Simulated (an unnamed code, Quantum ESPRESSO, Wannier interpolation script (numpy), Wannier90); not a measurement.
## AgAu: spin Hall conductivity from Wannier functions

How well does AgAu turn a charge current into a spin current?

Main program and level: unnamed code; PBE, plane waves, spinors with spin–orbit coupling; Wannier interpolation.

### Step 1. The structure

Symmetry: P-6m2, No. 187, hexagonal system. The conventional cell has a = 2.935 Å, b = 2.935 Å, c = 4.697 Å, α = 90.00°, β = 90.00°, γ = 120.00°. Nearest to Ag lie 6 Au at 2.90 Å and 6 Ag at 2.94 Å. Nearest to Au lie 6 Ag at 2.90 Å and 6 Au at 2.94 Å. Farther neighbours are not listed.

The cell is taken from the Materials Project. The cell comes from a database of computed structures and need not be a phase that has been made.

### Step 2. The state with spin–orbit coupling

Without spin–orbit coupling the spin Hall conductivity of a non-magnetic crystal vanishes, so the run uses two-component states. It also sets the energy scale for the windows of the Wannier step. A path through the zone is solved too, as a test for the model.

input.yaml reads:

```yaml
crystal:
  lattice:
    - [2.9351665953, 0.0, 0.0]
    - [-1.4675832977, 2.5419288359, 0.0]
    - [0.0, 0.0, 4.69690505]
  atoms:
    - { symbol: Ag, position: [0.0, 0.0, 0.5] }
    - { symbol: Au, position: [0.66666667, 0.33333333, 0.0] }
kpoints:
  mp_grid: { grid: [8, 8, 5] }
  band_path:
    path:
      - [0.0, 0.0, 0.0]
      - [0.5, 0.0, 0.0]
      - [0.3333333333, 0.3333333333, 0.0]
      - [0.0, 0.0, 0.0]
      - [0.0, 0.0, 0.5]
      - [0.5, 0.0, 0.5]
    npoints: 15
scf:
  occupations: { method: fermi_dirac, width: 0.05 }
  n_extra_bands: 16
  max_iter: 120
hamiltonian:
  xc: pbe
magnetization:
  noncollinear: true
  spin_orbit: true
output:
  write_bands: true
  eigenvalues: true
checkpoint:
  write: ck
```

Launch:

```
$ dft run input.yaml --threads 2 --pin off --max-ram 6144MiB --backend cpu --events-out ev --progress --plain --runs-dir out
```

Numbers of over 12 decimals in the logs are rounded to 6 here.

The log of the run:

```text
scf.n_extra_bands = 16 over 38 filled bands (N_el = 38.0): the run solves 54 bands
Engine: dft, aarch64-unknown-linux-gnu
Pseudopotentials: kind: paw_fr
Pseudopotential: Ag, paw_fr, valence charge 19, recommended cutoff 420 eV (normal), Ag.paw#standard-fr
Pseudopotential: Au, paw_fr, valence charge 19, recommended cutoff 420 eV (normal), Au.paw#standard-fr
Functional definition: PBE
  parameter kappa = 0.804
  parameter beta = 0.066725
  exchange = pbe_x(kappa = kappa, mu = beta*pi^2/3)
  correlation = pbe_c(beta = beta)
non-collinear run that drives no moment, with spin-orbit: no starting moment large enough to seed its density (crystal.atoms[].spin), no starting occupations that ask for one, no magnetisation constraint and no magnetic field, so the semilocal B_xc is pinned to zero
Crystal: 2 atoms, lattice volume = 35.044 Å³
Basis set: ecut = 420 eV, 687 PW (Γ)
Bands: 54, of which v1, the nominal top of the filled ones, is band 38 counted from 1 (37 counted from 0)
Symmetry: 12 space group operations + 12 with time reversal
Magnetic group: BNS 187.210 (UNI 1440), of the structure as read, at distance tolerance 3.3e-5 Å
k-points: 30 of 320 (time reversal used)
Projection manifold: j_resolved (fully-relativistic pseudo-atomic orbitals)
Non-local potential: Ag, projectors of the file, l = 0: 3, l = 1: 4, l = 2: 4, l = 3: 2
Non-local potential: Au, projectors of the file, l = 0: 3, l = 1: 4, l = 2: 4, l = 3: 2
PAW form: soft (Blöchl's): semilocal exchange-correlation on the pseudo side does not see the compensation charge
PAW one-centre angular grid: Ag, 590 points (default); XC on 96 Gauss nodes
PAW one-centre angular grid: Au, 590 points (default); XC on 64 Gauss nodes
Initial density: superposition of atomic densities (chi_scale 0.1, normalization cell, long waves kept (reshape's long-wave potential 0.01 eV rms))
Initial wavefunctions: pseudopotential atomic-orbital guess
Functional: x = pbe(κ = 0.804, μ = 0.219515), c = pbe(β = 0.066725)
SCF iter   1: F=—  HF=-20783.256196 eV  |F-HF|=—  |Δ(HF+E_count)|=         —  Δρ=1.65e-1  dr2=1.89e1  dr2_m=0.00e0 (ungated)  ethr=3.10e-3  |M|=0.00e0 ∫|m|=0.00e0 μB  |m|>n=0.0e0 m-floor=0.0e0 τ_xc=0.0e0  β_m=0.30  ⟨swp⟩=6.7  Hψ=7466  notcnv=0  defer=101
preconditioner: auto → Kerker (q_TF=auto, 2.765 Å⁻¹)  [metal: Δε(μ)=0.043 eV  Ē_g=14.781 eV  σ=0.050 eV  W_gap=0.21  n_scr=10 (ndim 8)  ℏωp=29.4 eV  f_vac=0.000  D(μ)=1.03/eV (n_scr^D=2)]
spin=Noncollinear: Kerker preconditioning applied to the charge; magnetization (m_x, m_y, m_z) channels mix plain (no charge-response kernel on spin).
SCF iter   2: F=—  HF=-20780.845705 eV  |F-HF|=—  |Δ(HF+E_count)|=    2.41e0  Δρ=8.27e-2  dr2=5.89e0  dr2_m=0.00e0 (ungated)  ethr=3.10e-3  |M|=0.00e0 ∫|m|=0.00e0 μB  |m|>n=0.0e0 m-floor=0.0e0 τ_xc=0.0e0  β_m=0.45  ⟨swp⟩=2.4  Hψ=2512  notcnv=0  defer=276
SCF iter   3: F=—  HF=-20779.821141 eV  |F-HF|=—  |Δ(HF+E_count)|=    1.02e0  Δρ=2.32e-2  dr2=4.17e-1  dr2_m=0.00e0 (ungated)  ethr=3.10e-3  |M|=0.00e0 ∫|m|=0.00e0 μB  |m|>n=0.0e0 m-floor=0.0e0 τ_xc=0.0e0  β_m=0.72  ⟨swp⟩=2.6  Hψ=2534  notcnv=0  defer=296
SCF iter   4: F=—  HF=-20779.733396 eV  |F-HF|=—  |Δ(HF+E_count)|=   8.77e-2  Δρ=6.46e-3  dr2=2.47e-2  dr2_m=0.00e0 (ungated)  ethr=1.10e-3  |M|=0.00e0 ∫|m|=0.00e0 μB  |m|>n=0.0e0 m-floor=0.0e0 τ_xc=0.0e0  β_m=0.81  ⟨swp⟩=2.3  Hψ=3232  notcnv=0  defer=298
SCF iter   5: F=—  HF=-20779.726927 eV  |F-HF|=—  |Δ(HF+E_count)|=   6.47e-3  Δρ=2.52e-3  dr2=6.11e-3  dr2_m=0.00e0 (ungated)  ethr=6.49e-5  |M|=0.00e0 ∫|m|=0.00e0 μB  |m|>n=0.0e0 m-floor=0.0e0 τ_xc=0.0e0  β_m=0.90  ⟨swp⟩=1.9  Hψ=1420  notcnv=0  defer=298
SCF iter   6: F=—  HF=-20779.725632 eV  |F-HF|=—  |Δ(HF+E_count)|=   1.30e-3  Δρ=1.00e-3  dr2=3.98e-4  dr2_m=0.00e0 (ungated)  ethr=1.61e-5  |M|=0.00e0 ∫|m|=0.00e0 μB  |m|>n=0.0e0 m-floor=0.0e0 τ_xc=0.0e0  β_m=0.95  ⟨swp⟩=2.5  Hψ=2272  notcnv=0  defer=298
SCF iter   7: F=—  HF=-20779.725574 eV  |F-HF|=—  |Δ(HF+E_count)|=   5.82e-5  Δρ=2.94e-4  dr2=2.66e-5  dr2_m=0.00e0 (ungated)  ethr=1.05e-6  |M|=0.00e0 ∫|m|=0.00e0 μB  |m|>n=0.0e0 m-floor=0.0e0 τ_xc=0.0e0  β_m=0.86  ⟨swp⟩=2.0  Hψ=1972  notcnv=0  defer=298
SCF iter   8: F=—  HF=-20779.725574 eV  |F-HF|=—  |Δ(HF+E_count)|=   5.35e-7  Δρ=8.05e-5  dr2=2.27e-6  dr2_m=0.00e0 (ungated)  ethr=7.00e-8  |M|=0.00e0 ∫|m|=0.00e0 μB  |m|>n=0.0e0 m-floor=0.0e0 τ_xc=0.0e0  β_m=0.93  ⟨swp⟩=2.0  Hψ=2376  notcnv=0  defer=298
SCF iter   9: F=—  HF=-20779.725574 eV  |F-HF|=—  |Δ(HF+E_count)|=   2.10e-7  Δρ=1.84e-5  dr2=1.67e-7  dr2_m=0.00e0 (ungated)  ethr=5.97e-9  |M|=0.00e0 ∫|m|=0.00e0 μB  |m|>n=0.0e0 m-floor=0.0e0 τ_xc=0.0e0  β_m=0.97  ⟨swp⟩=2.2  Hψ=1975  notcnv=0  defer=298
SCF iter  10: F=-20779.725574 eV  HF=-20779.725574 eV  |F-HF|=8.26e-10  |Δ(HF+E_count)|=   1.90e-8  Δρ=3.43e-6  dr2=3.94e-9  dr2_m=0.00e0 (ungated)  ethr=2.63e-10  |M|=0.00e0 ∫|m|=0.00e0 μB  |m|>n=0.0e0 m-floor=0.0e0 τ_xc=0.0e0  ⟨swp⟩=9.0  Hψ=6583  notcnv=0
SCF 1 converged in 10 iterations: F = -20779.725574 eV  dr2 = 3.94e-9
  greatest PAW one-centre occupation: 1.000 electrons in one spin orbital (limit 2), on the Ag atom at site 0 (counted from 0), in its partial waves of l = 0
NSCF: frozen V_eff on 76 k-points
SCF converged after 10 iterations
Magnetization: |M| = 0.0000 μB,  M = (+0.0000, +0.0000, +0.0000) μB
Absolute magnetization: 0.0000 μB (∫|m|)
  site 0: m = (+0.0000, +0.0000, +0.0000) μB, |m| = 0.0000 μB  (R = 1.19 Å)
  site 1: m = (+0.0000, +0.0000, +0.0000) μB, |m| = 0.0000 μB  (R = 1.19 Å)
Free energy (F): -20779.725574 eV
Harris-Foulkes:  -20779.725574 eV  (|F-HF|=8.26e-10)
Internal energy: -20779.720081 eV  (E = F + TS)
E sigma→0 (E₀):  -20779.722828 eV
Entropy (-TS):   -0.005494 eV (-2.747 meV/atom)
Fermi energy:    18.259364 eV
--- Per-component energies (eV) ---
  E_band       = -469.905422
  E_kinetic    = 1131.826526
  E_local      = -3974.837856  (includes V_loc(G=0)·N_el)
  E_nonlocal   = 139.181393
  E_hartree    = 1755.360179
  E_xc         = -413.202142
  E_vxc        = -510.560048  (∫ρ·V_xc dr)
  E_paw        = -13638.061363  (= ΣΔE_a)
  E_vpaw       = -766.239372  (= ΣTr[D̂ρ^β])
  E_aug_tail   = 0.001696  (compensation charges beyond the density's cutoff)
  E_ewald      = -5779.988513
  E_smearing   = -0.005494  (= −TS)
  E_closure    = -0.000000  (closes the sum)
  Σ components = -20779.725574   (vs F -20779.725574, Δ=0.00e0)
--- Band table (eV; the first three rows and the last of 30) ---
  k-point 0: bands = [... 34 lower, 15.5707, 15.5707, 16.1990, 16.1990, 17.8188, 17.8188, 21.8738, 21.8738, ... 12 higher]
  k-point 1: bands = [... 34 lower, 15.4997, 15.4997, 16.1069, 16.2139, 16.3390, 16.3390, 24.0130, 24.0130, ... 12 higher]
  k-point 2: bands = [... 34 lower, 15.2123, 15.2123, 15.6283, 15.6283, 16.0243, 16.1097, 27.6931, 27.6931, ... 12 higher]
  k-point 29: bands = [... 34 lower, 16.0256, 16.1358, 20.7617, 20.8512, 21.3483, 21.6091, 22.3568, 22.6390, ... 12 higher]
```

Run time: 13 s. Hardware: 2 threads of Arm Neoverse V2, shared host; peak memory 0.48 GiB.

The column dr2 measures how far the density is from self-consistency, as an energy; F and HF (Harris–Foulkes) agree once it is small.

This step gave:

| Property | Result |
| --- | --- |
| Fermi energy | 18.26 eV |

The run, held to time reversal, converged; its Fermi energy lies at 18.26 eV on this program's zero.

### Step 3. Overlaps and projections

Hall sums need up to millions of k-points, far too many to solve directly. Wannier functions carry the Hamiltonian from a coarse mesh to any point. States in the frozen window are kept exactly on the mesh, and the wide outer window gives the s and p orbitals states to project on.

Trial orbitals: Ag 5s, Ag 5p, Ag 4d, Au 6s, Au 6p and Au 5d (36 spinor functions). The windows are counted from the Fermi energy of the run before: outer to 36.9 eV above it, frozen to 3.0 eV.

input.yaml, the sections that differ from step 2:

```yaml
kpoints:
  mp_grid: { grid: [8, 8, 5] }
checkpoint:
  read: ck
output:
  wannier:
    kmesh: [5, 5, 3]
    projections:
      - { species: Ag, l: s, shell: 5 }
      - { species: Ag, l: p, shell: 5 }
      - { species: Ag, l: d, shell: 4 }
      - { species: Au, l: s, shell: 6 }
      - { species: Au, l: p, shell: 6 }
      - { species: Au, l: d, shell: 5 }
    seedname: w
    disentanglement: { window: [9.44, 55.14], frozen_window: [9.44, 21.26] }
# crystal, scf, hamiltonian, magnetization: as in step 2
```

The log of the run:

```text
Ag: the file doesn't list 5p, so it is added from the neutral free atom; the dataset's partial waves leave at most 1.1e-2 of an orbital's norm unspanned inside its sphere
Au: the file doesn't list 6p, so it is added from the neutral free atom; the dataset's partial waves leave at most 1.8e-2 of an orbital's norm unspanned inside its sphere
[...]
Crystal: 2 atoms, lattice volume = 35.044 Å³
Basis set: ecut = 420 eV, 687 PW (Γ)
Bands: 54, of which v1, the nominal top of the filled ones, is band 38 counted from 1 (37 counted from 0)
[... 1 set-up line left out ...]
[...]
k-points: 30 of 320 (time reversal used)
Projection manifold: j_resolved (fully-relativistic pseudo-atomic orbitals)
[...]
Stability of the state it starts from, as read at its close in the noncollinear treatment: not read negative (Ritz values of 1 − χ₀K, real part plus size of imaginary part, from 0.94 to 1.2, by its mixing steps under the symmetry group of the SCF that read it)
[...]
iter 1 solved again at ethr=4.79e-6 eV; its pass at ethr=3.10e-3 eV (dr2=1.82e-3 eV) is discarded
SCF iter   1: F=—  HF=-20779.725587 eV  |F-HF|=—  |Δ(HF+E_count)|=         —  Δρ=4.05e-6  dr2=4.50e-9  dr2_m=0.00e0 (ungated)  ethr=4.79e-6  |M|=0.00e0 ∫|m|=0.00e0 μB  |m|>n=0.0e0 m-floor=0.0e0 τ_xc=0.0e0  β_m=0.30  ⟨swp⟩=3.2  Hψ=10478  notcnv=0
eigensolver tolerance schedule: the retry pair's looser diagonalisation over-reported the residual by 405003.01 of it (diagonalisation noise at an unbounded share of the residual, at the tolerance the schedule requests for it); recorded, not acted on — ethr = c·dr2/N_el stays at c = 1.0e-1
[...]
SCF iter   2: F=—  HF=-20779.725574 eV  |F-HF|=—  |Δ(HF+E_count)|=   1.27e-5  Δρ=1.96e-6  dr2=1.22e-9  dr2_m=0.00e0 (ungated)  ethr=1.18e-11  |M|=0.00e0 ∫|m|=0.00e0 μB  |m|>n=0.0e0 m-floor=0.0e0 τ_xc=0.0e0  β_m=0.42  ⟨swp⟩=7.1  Hψ=6784  notcnv=0
SCF iter   3: F=-20779.725574 eV  HF=-20779.725574 eV  |F-HF|=5.82e-11  |Δ(HF+E_count)|=  1.64e-10  Δρ=8.90e-7  dr2=2.20e-10  dr2_m=0.00e0 (ungated)  ethr=3.22e-12  |M|=0.00e0 ∫|m|=0.00e0 μB  |m|>n=0.0e0 m-floor=0.0e0 τ_xc=0.0e0  ⟨swp⟩=1.0  Hψ=3371  notcnv=0
SCF 1 converged in 3 iterations: F = -20779.725574 eV  dr2 = 2.20e-10
[...]
NSCF: frozen V_eff on 14 k-points
the Wannier pass solved 14 of the 75 points of its mesh, and has the states at the others by symmetry: states obtained by the crystal's operations at points that were solved too leave a residual of 4.29e-13 eV (read by the count's bands and the next), within 8.33e-6 eV
[...]
SCF converged after 3 iterations
Magnetization: |M| = 0.0000 μB,  M = (+0.0000, +0.0000, +0.0000) μB
Absolute magnetization: 0.0000 μB (∫|m|)
  site 0: m = (+0.0000, +0.0000, +0.0000) μB, |m| = 0.0000 μB  (R = 1.19 Å)
  site 1: m = (+0.0000, +0.0000, +0.0000) μB, |m| = 0.0000 μB  (R = 1.19 Å)
Free energy (F): -20779.725574 eV
[...]
Internal energy: -20779.720081 eV  (E = F + TS)
E sigma→0 (E₀):  -20779.722828 eV
Entropy (-TS):   -0.005494 eV (-2.747 meV/atom)
Fermi energy:    18.259359 eV
[...]
--- Band table (eV; the first three rows and the last of 30) ---
  k-point 0: bands = [... 34 lower, 15.5707, 15.5707, 16.1990, 16.1990, 17.8188, 17.8188, 21.8738, 21.8738, ... 12 higher]
  k-point 1: bands = [... 34 lower, 15.4997, 15.4997, 16.1069, 16.2138, 16.3390, 16.3390, 24.0130, 24.0130, ... 12 higher]
  k-point 2: bands = [... 34 lower, 15.2123, 15.2123, 15.6283, 15.6283, 16.0242, 16.1097, 27.6931, 27.6931, ... 12 higher]
  k-point 29: bands = [... 34 lower, 16.0256, 16.1358, 20.7617, 20.8512, 21.3483, 21.6091, 22.3568, 22.6390, ... 12 higher]
```

Run time: 27 s. Hardware: 2 threads; peak memory 0.74 GiB; 52 s of CPU time.

The run wrote the overlaps, projections and energies for the next step.

### Step 4. Berry-phase sums

The spin Berry curvature peaks sharply where spin–orbit coupling splits states near the Fermi energy, so the sum is repeated on finer meshes, and a temperature smooths the occupation step.

A script picks the subspace from the projections, lowers the spread by a short descent, and takes spin and orbital operators from the orthonormalised projections. Pairs of states closer than 0.02 eV are damped in the spin and orbital sums (the key broadening serves the optics alone). Meshes are rounded to multiples of the Wannier mesh, and the results are averaged over the point group, which imposes its zeros and equalities. The tops of the windows are set anew from the energies on the Wannier mesh. 

berry.in reads:

```
seed = w
model = projections
fermi_energy = 18.25936
temperature = 300
threads = 2
electrons = 22
meshes = 25 25 15  55 55 33  80 80 48
reduce_mesh = true
outer_window = 9.44 54.37
frozen_window = 9.44 21.26
subspace_iterations = 15
spread_steps = 150
start = atomic
broadening = 0.05
plane = -0.5 -0.5 -0.0  1 0 0  0 1 0
plane_points = 61
node_window = 0.2
node_mesh = 14
bands_file = bands.tsv
path = 0 0 0  0.5 -0 0  0.33333333 0.33333333 0  0 0 0  0 0 0.5  0.5 -0 0.5
check_window = 1.5
```

Launch:

```
$ python berry.py berry.in
```

The log of the run:

```text
Wannier interpolation of Berry-phase quantities

 bands 86, functions 36, k-points 75 (5 5 3), neighbours 8
 states in the outer window: 64 to 68; frozen: 22 to 24
 subspace: Omega_I = 27.0468 A^2 after 15 iterations; least singular value of the projections 9.06e-02; spread descent 150 steps; share on the trial orbitals 0.9913
 total spread 34.8752 A^2
   n      centre (A)                     spread (A^2)
   1    0.2363   -0.4925    2.6363     1.0360
   2   -0.2480   -0.4966    2.1140     1.0231
   3    0.0964   -0.3453    1.9091     1.0302
   4   -0.0588   -0.3215    2.7886     1.0152
   5   -0.6490   -0.2884    2.4496     1.0931
   6    0.6447   -0.3052    2.2355     1.0918
[...]
sums are averaged over 24 operations of the point group (12 with time reversal)
 Fermi level of the model for 22 electrons at 300 K: 18.2873 eV (+28 meV from the typed one)

 bands on the path within 1.5 eV of the Fermi level: miss against the run's own, r.m.s. 56.1 meV, largest 164 meV (193 levels)
 model ready after 24 s

 anomalous Hall conductivity at the Fermi level (S/cm)
   mesh            T = 0: yz          zx          xy    |  T: yz          zx          xy       seconds   points summed
   25   25   15          0.0         0.0         0.0  |         0.0         0.0         0.0      12.1      9375
   55   55   33          0.0         0.0         0.0  |         0.0         0.0         0.0       9.5      7200
   80   80   48          0.0         0.0         0.0  |         0.0         0.0         0.0      26.4     20250
 mesh 25 25 15: spin Hall z:xy x:yz y:zx     276.4     415.5     211.3; orbital    -962.9    -980.5    -916.0; Nernst   0.000   0.000   0.000
 mesh 55 55 33: spin Hall z:xy x:yz y:zx     281.1     536.3     244.4; orbital    -956.4    -941.6    -913.2; Nernst   0.000   0.000   0.000
 mesh 80 80 48: spin Hall z:xy x:yz y:zx     272.2     508.6     263.9; orbital    -958.0    -952.9    -910.5; Nernst   0.000   0.000   0.000
 largest part removed by the averaging on the shifted mesh 25 25 15 (noise of model and mesh): ahc 2, shc 99, ohc 8

 at the Fermi level, T = 300 K: states below 21.999, density of states 0.606 /eV a cell
[...]
plasma energies xx yy zz (eV):    8.429    8.429    8.000
[...]
spin Hall conductivity ((hbar/e) S/cm); rows current, columns field
   x         0.0        0.0        0.0
             0.0        0.0      508.6
             0.0     -263.9        0.0
   y         0.0        0.0     -508.6
             0.0        0.0        0.0
           263.9        0.0        0.0
   z         0.0      272.2        0.0
          -272.2        0.0        0.0
             0.0        0.0        0.0
 orbital (atom-centred) Hall conductivity ((hbar/e) S/cm); rows current, columns field
   x         0.0        0.0        0.0
             0.0        0.0     -952.9
             0.0      910.5        0.0
   y         0.0        0.0      952.9
             0.0        0.0        0.0
          -910.5        0.0        0.0
   z         0.0     -958.0        0.0
           958.0        0.0        0.0
             0.0        0.0        0.0
[...]
curvature map on 61 x 61 points: largest |Omega| x y z (A^2)        4.0        3.5        3.1

 touching points of neighbouring bands within 0.2 eV: 1 found (2 s; the search isn't exhaustive)
    k (fractional)              lower band  E-EF (eV)  Chern number
   0.1269  -0.4204  -0.4928       23      -0.187 line or unresolved

 done after 78 s
```

It took 79 s on 2 threads; peak memory 0.41 GiB; 2.2 min of CPU time.

The model misses the run's bands near the Fermi energy by more than 50 meV r.m.s. or 400 meV, so its sums are not taken as properties.

This step gave:

| Property | Result |
| --- | --- |
| least singular value of the projections | 0.09060 |
| miss along the path near the Fermi energy, r.m.s. | 0.05609 eV |
| miss along the path near the Fermi energy, largest | 0.1638 eV |

### Step 5. What came out

```yaml
hall_conductivities: none obtained
```

**Reading.** No Hall value is taken from this chain: the model missed its limits, as told above.

[Logs and program files are shortened in this print: banners, set-up blocks, solver, clock and traceback lines can be left out without a mark of their own.]

[Logs are printed without paths, hosts, clocks, repeated set-up lines and the standing remarks that a program may print on its own settings, such as how far it seeks lower states.]

[Hosts, paths, dates, database ids (printed as entryN), source tags and the programs' standing remarks are cut or masked in the printed files.]

[Where a cell is said to come from a database of computed structures, the database is the Materials Project.]

[Lattice constants of own cells that a recipe calls measured were typed without a cited source.]

[This study's Quantum ESPRESSO runs used version 7.5.]
